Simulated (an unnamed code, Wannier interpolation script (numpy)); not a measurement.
# Strain and the Hall conductivities of HfPd, part 2 of 2

How sensitive is the Hall response of HfPd to the lattice?

unnamed code; PBE, plane waves, spinors with spin–orbit coupling; Wannier interpolation.

So far. Step 7 (Berry-phase sums): The model follows the run's bands within 1.5 eV of the Fermi energy to 42 meV r.m.s. and 275 meV at worst, inside the 50 and 400 meV that were set as limits. Step 7 (Berry-phase sums): On the meshes from coarse to fine the spin Hall component z:xy at 300 K reads 377, 377 and 384 (hbar/e) S/cm. The last step changes it by about 2 %, so at the Fermi energy the sum has settled for this model.

### 8. Self-consistent run, the unnamed code

Level of this step: PBE plane-wave DFT on spinors with spin-orbit coupling, PAW potentials (unnamed code).

The cell is changed (axial strain +0.040, counted from the unstrained cell), and the chain is run anew.

The cell differs from the one that the last finished run ended in (a 3.374 → 3.241 Å, b 3.374 → 3.241 Å, c 3.173 → 3.438 Å).

Input file input.yaml:

```yaml
crystal:
  lattice:
    - [3.24139219, 0.0, 0.0]
    - [0.0, 3.24139219, 0.0]
    - [0.0, 0.0, 3.43780779]
  atoms:
    - { symbol: Hf, position: [0.0, 0.0, 0.0] }
    - { symbol: Pd, position: [0.5, 0.5, 0.5] }
kpoints:
  mp_grid: { grid: [7, 7, 6] }
  band_path:
    path:
      - [0.0, 0.0, 0.0]
      - [0.0, 0.5, 0.0]
      - [0.5, 0.5, 0.0]
      - [0.0, 0.0, 0.0]
      - [0.0, 0.0, 0.5]
      - [0.0, 0.5, 0.5]
    npoints: 15
scf:
  occupations: { method: fermi_dirac, width: 0.05 }
  n_extra_bands: 24
  max_iter: 120
hamiltonian:
  xc: pbe
magnetization:
  noncollinear: true
  spin_orbit: true
output:
  write_bands: true
  eigenvalues: true
checkpoint:
  write: ck
```

Run with:

```console
> dft run input.yaml --threads 4 --pin off --max-ram 9216MiB --backend cpu --events-out ev --progress --plain --runs-dir out
```

Numbers of over 12 decimals in the logs are rounded to 6 here.

What it wrote:

```text
[...]
Crystal: 2 atoms, lattice volume = 36.120 Å³
Basis set: ecut = 420 eV, 707 PW (Γ)
Bands: 68, of which v1, the nominal top of the filled ones, is band 44 counted from 1 (43 counted from 0)
Symmetry: 16 space group operations + 16 with time reversal
[...]
k-points: 40 of 294
Projection manifold: j_resolved (fully-relativistic pseudo-atomic orbitals)
[...]
k-point 0: bands = [... 40 lower, 18.1046, 18.1046, 21.6222, 21.6222, 22.0975, 22.0975, 25.4585, 25.4585, ... 20 higher]
  k-point 1: bands = [... 40 lower, 18.1571, 18.1571, 21.2645, 21.2645, 21.9538, 21.9538, 24.2220, 24.2220, ... 20 higher]
  k-point 2: bands = [... 40 lower, 18.2824, 18.2824, 20.4850, 20.4850, 20.8337, 20.8337, 22.9001, 22.9001, ... 20 higher]
  k-point 39: bands = [... 40 lower, 18.9913, 18.9913, 19.1256, 19.1256, 19.7892, 19.7892, 25.9048, 25.9048, ... 20 higher]
[key lines of the parts left out:]
SCF converged after 10 iterations
Magnetization: |M| = 0.0000 μB,  M = (+0.0000, +0.0000, +0.0000) μB
Free energy (F): -22716.128419 eV
Fermi energy:    21.095420 eV
```

Wall time 7.5 s (4 threads of Intel Xeon Platinum 8375C at 2.90GHz (Ice Lake), shared host); peak memory 0.67 GiB.

Read from the output:

```yaml
fermi_energy: 21.10 eV
```

The run, held to time reversal, converged; its Fermi energy lies at 21.10 eV on this program's zero.

### 9. Overlaps and projections

The Wannier step is made anew for this run.

Trial orbitals: Hf 6s, Hf 6p, Hf 5d, Pd 5s, Pd 5p and Pd 4d (36 spinor functions). The windows are counted from the Fermi energy of the run before: outer to 36.1 eV above it, frozen to 3.0 eV.

input.yaml, the sections that differ from step 8:

```yaml
kpoints:
  mp_grid: { grid: [7, 7, 6] }
checkpoint:
  read: ck
output:
  wannier:
    kmesh: [4, 4, 4]
    projections:
      - { species: Hf, l: s, shell: 6 }
      - { species: Hf, l: p, shell: 6 }
      - { species: Hf, l: d, shell: 5 }
      - { species: Pd, l: s, shell: 5 }
      - { species: Pd, l: p, shell: 5 }
      - { species: Pd, l: d, shell: 4 }
    seedname: w
    disentanglement: { window: [12.97, 57.24], frozen_window: [12.97, 24.1] }
# crystal, scf, hamiltonian, magnetization: as in step 8
```

What it wrote:

```text
[...]
Crystal: 2 atoms, lattice volume = 36.120 Å³
Basis set: ecut = 420 eV, 707 PW (Γ)
Bands: 68, of which v1, the nominal top of the filled ones, is band 44 counted from 1 (43 counted from 0)
Symmetry: 16 space group operations + 16 with time reversal
[...]
k-points: 40 of 294
Projection manifold: j_resolved (fully-relativistic pseudo-atomic orbitals)
[...]
k-point 0: bands = [... 40 lower, 18.1046, 18.1046, 21.6222, 21.6222, 22.0975, 22.0975, 25.4585, 25.4585, ... 20 higher]
  k-point 1: bands = [... 40 lower, 18.1571, 18.1571, 21.2645, 21.2645, 21.9538, 21.9538, 24.2220, 24.2220, ... 20 higher]
  k-point 2: bands = [... 40 lower, 18.2824, 18.2824, 20.4850, 20.4850, 20.8337, 20.8337, 22.9001, 22.9001, ... 20 higher]
  k-point 39: bands = [... 40 lower, 18.9913, 18.9913, 19.1256, 19.1256, 19.7892, 19.7892, 25.9048, 25.9048, ... 20 higher]
[key lines of the parts left out:]
SCF converged after 2 iterations
Magnetization: |M| = 0.0000 μB,  M = (+0.0000, +0.0000, +0.0000) μB
Free energy (F): -22716.128419 eV
Fermi energy:    21.095419 eV
```

It took 19 s on 4 threads; peak memory 0.85 GiB.

The run warns that some states missed the solver's threshold; the test on the path below shows whether that reached the model.

The run wrote the overlaps, projections and energies for the next step.

### 10. Sums over the zone

The script again builds its own model from the overlaps and sums it.

Input file berry.in:

```
seed = w
model = projections
fermi_energy = 21.09542
temperature = 300
threads = 4
electrons = 14
meshes = 20 20 20  44 44 44  64 64 64
reduce_mesh = true
outer_window = 12.97 56.30
frozen_window = 12.97 24.10
subspace_iterations = 15
spread_steps = 150
start = atomic
broadening = 0.1
bands_file = bands.tsv
path = 0 0 0  0 0.5 0  0.5 0.5 0  0 0 0  0 0 0.5  0 0.5 0.5
check_window = 1.5
```

Run with:

```console
> python berry.py berry.in
```

What it wrote:

```text
Wannier interpolation of Berry-phase quantities

 bands 102, functions 36, k-points 64 (4 4 4), neighbours 6
 states in the outer window: 62 to 70; frozen: 16 to 22
 subspace: Omega_I = 33.1412 A^2 after 15 iterations; least singular value of the projections 4.19e-02; spread descent 140 steps; share on the trial orbitals 0.9885
 total spread 40.4600 A^2
   n      centre (A)                     spread (A^2)
   1    0.0001   -0.8917    0.0000     1.3616
   2    0.0000    0.8916    0.0000     1.3616
   3   -0.0001    0.0000    0.9267     1.2833
   4    0.0000    0.0000   -0.9268     1.2831
   5   -0.8916   -0.0002    0.0000     1.3617
   6    0.8917    0.0001    0.0000     1.3616
[...]
sums are averaged over 32 operations of the point group (16 with time reversal)
 Fermi level of the model for 14 electrons at 300 K: 21.1182 eV (+23 meV from the typed one)

 bands on the path within 1.5 eV of the Fermi level: miss against the run's own, r.m.s. 47.1 meV, largest 218 meV (798 levels)
 model ready after 17 s

 anomalous Hall conductivity at the Fermi level (S/cm)
   mesh            T = 0: yz          zx          xy    |  T: yz          zx          xy       seconds   points summed
   20   20   20          0.0         0.0         0.0  |         0.0         0.0         0.0       6.1      8000
   44   44   44          0.0         0.0         0.0  |         0.0         0.0         0.0       6.1      8064
   64   64   64          0.0         0.0         0.0  |         0.0         0.0         0.0      20.4     25920
 mesh 20 20 20: spin Hall z:xy x:yz y:zx     243.9     315.0     307.6; orbital    2614.0    3685.4    3373.9; Nernst   0.000   0.000   0.000
 mesh 44 44 44: spin Hall z:xy x:yz y:zx     251.8     329.6     321.3; orbital    2626.7    3717.6    3434.6; Nernst   0.000   0.000   0.000
 mesh 64 64 64: spin Hall z:xy x:yz y:zx     251.4     332.1     322.5; orbital    2625.6    3700.6    3418.0; Nernst   0.000   0.000   0.000
 largest part removed by the averaging on the shifted mesh 20 20 20 (noise of model and mesh): ahc 1, shc 5, ohc 141

 at the Fermi level, T = 300 K: states below 14.000, density of states 1.790 /eV a cell
[...]
plasma energies xx yy zz (eV):    6.455    6.455    6.223
[...]
spin Hall conductivity ((hbar/e) S/cm); rows current, columns field
   x         0.0        0.0        0.0
             0.0        0.0      332.1
             0.0     -322.5        0.0
   y         0.0        0.0     -332.1
             0.0        0.0        0.0
           322.5        0.0        0.0
   z         0.0      251.4        0.0
          -251.4        0.0        0.0
             0.0        0.0        0.0
 orbital (atom-centred) Hall conductivity ((hbar/e) S/cm); rows current, columns field
   x         0.0        0.0        0.0
             0.0        0.0     3700.6
             0.0    -3418.0        0.0
   y         0.0        0.0    -3700.6
             0.0        0.0        0.0
          3418.0        0.0        0.0
   z         0.0     2625.6        0.0
         -2625.6        0.0        0.0
             0.0        0.0        0.0
[...]
done after 50 s
```

Wall time 50 s (4 threads); peak memory 0.41 GiB.

Counting electrons on the dense mesh moves the Fermi energy by +23 meV from the typed one; the mesh and smearing of the self-consistent run and the miss of the model all enter. All sums of the script use the moved value.

The model follows the run's bands within 1.5 eV of the Fermi energy to 47 meV r.m.s. and 218 meV at worst, inside the 50 and 400 meV that were set as limits.

On the meshes from coarse to fine the spin Hall component z:xy at 300 K reads 244, 252 and 251 (hbar/e) S/cm. The last step changes it by under 1 %, so at the Fermi energy the sum has settled for this model.

### 11. The runs together

| run | spin Hall conductivity ((hbar/e) S/cm) | miss along the path near the Fermi energy, r.m.s. (eV) | core-minutes |
| --- | --- | --- | --- |
| unstrained | 340 | 0.0293 | 5.3 |
| axial strain -0.040 | 384 | 0.0421 | 6.2 |
| axial strain +0.040 | 251 | 0.0471 | 5.1 |

The runs together, line z:xy. Spin Hall conductivity, z:xy against shift of the Fermi energy, zero at the neutral filling; values in (hbar/e) S/cm:

| shift of the Fermi energy (eV) | unstrained | axial strain -0.040 | axial strain +0.040 |
| --- | --- | --- | --- |
| -1.50 | 990 | 735 | 433 |
| -1.35 | 702 | 395 | 678 |
| -1.20 | 428 | 255 | 928 |
| -1.05 | 299 | 224 | 778 |
| -0.95 | 268 | 226 | 540 |
| -0.80 | 275 | 246 | 414 |
| -0.65 | 323 | 309 | 351 |
| -0.50 | 379 | 416 | 322 |
| -0.35 | 403 | 470 | 305 |
| -0.20 | 402 | 467 | 281 |
| -0.05 | 365 | 412 | 256 |
| 0.00 | 340 | 384 | 251 |
| 0.05 | 315 | 356 | 244 |
| 0.20 | 208 | 260 | 206 |
| 0.35 | 82.1 | 119 | 111 |
| 0.50 | -123 | -85.6 | -201 |
| 0.65 | -458 | -611 | -595 |
| 0.80 | -589 | -758 | -340 |
| 0.95 | -567 | -508 | -200 |
| 1.05 | -465 | -529 | -313 |
| 1.20 | -460 | -608 | -461 |
| 1.35 | -630 | -555 | -506 |
| 1.50 | -808 | -517 | -632 |

The three components z:xy, x:yz and y:zx, in (ħ/e) S/cm:

| run | z:xy | x:yz | y:zx |
| --- | --- | --- | --- |
| unstrained | 340 | 340 | 340 |
| axial strain -0.040 | 384 | 292 | 325 |
| axial strain +0.040 | 251 | 332 | 322 |

### 12. What came out

```json
{
  "spin Hall conductivity z:xy, unstrained": "340 (hbar/e) S/cm",
  "spin Hall conductivity z:xy, axial strain -0.040": "384 (hbar/e) S/cm",
  "spin Hall conductivity z:xy, axial strain +0.040": "251 (hbar/e) S/cm"
}
```

In words: The component that moves most, z:xy, spans 251 to 384 (ħ/e) S/cm over the 3 runs whose values stand. Atoms moved with the cell and were not relaxed. Axial strain changes the main axis by the stated share at fixed volume. Only the intrinsic part is computed; wherever there are carriers, scattering adds side-jump and skew parts of either sign. The cell comes from a database of computed structures and need not be a phase that has been made.

[Logs and program files are shortened in this print: banners, set-up blocks, solver, clock and traceback lines can be left out without a mark of their own.]

[Logs are printed without paths, hosts, clocks, repeated set-up lines and the standing remarks that a program may print on its own settings, such as how far it seeks lower states.]

[Hosts, paths, dates, database ids (printed as entryN), source tags and the programs' standing remarks are cut or masked in the printed files.]

[Where a cell is said to come from a database of computed structures, the database is the Materials Project.]

[Lattice constants of own cells that a recipe calls measured were typed without a cited source.]
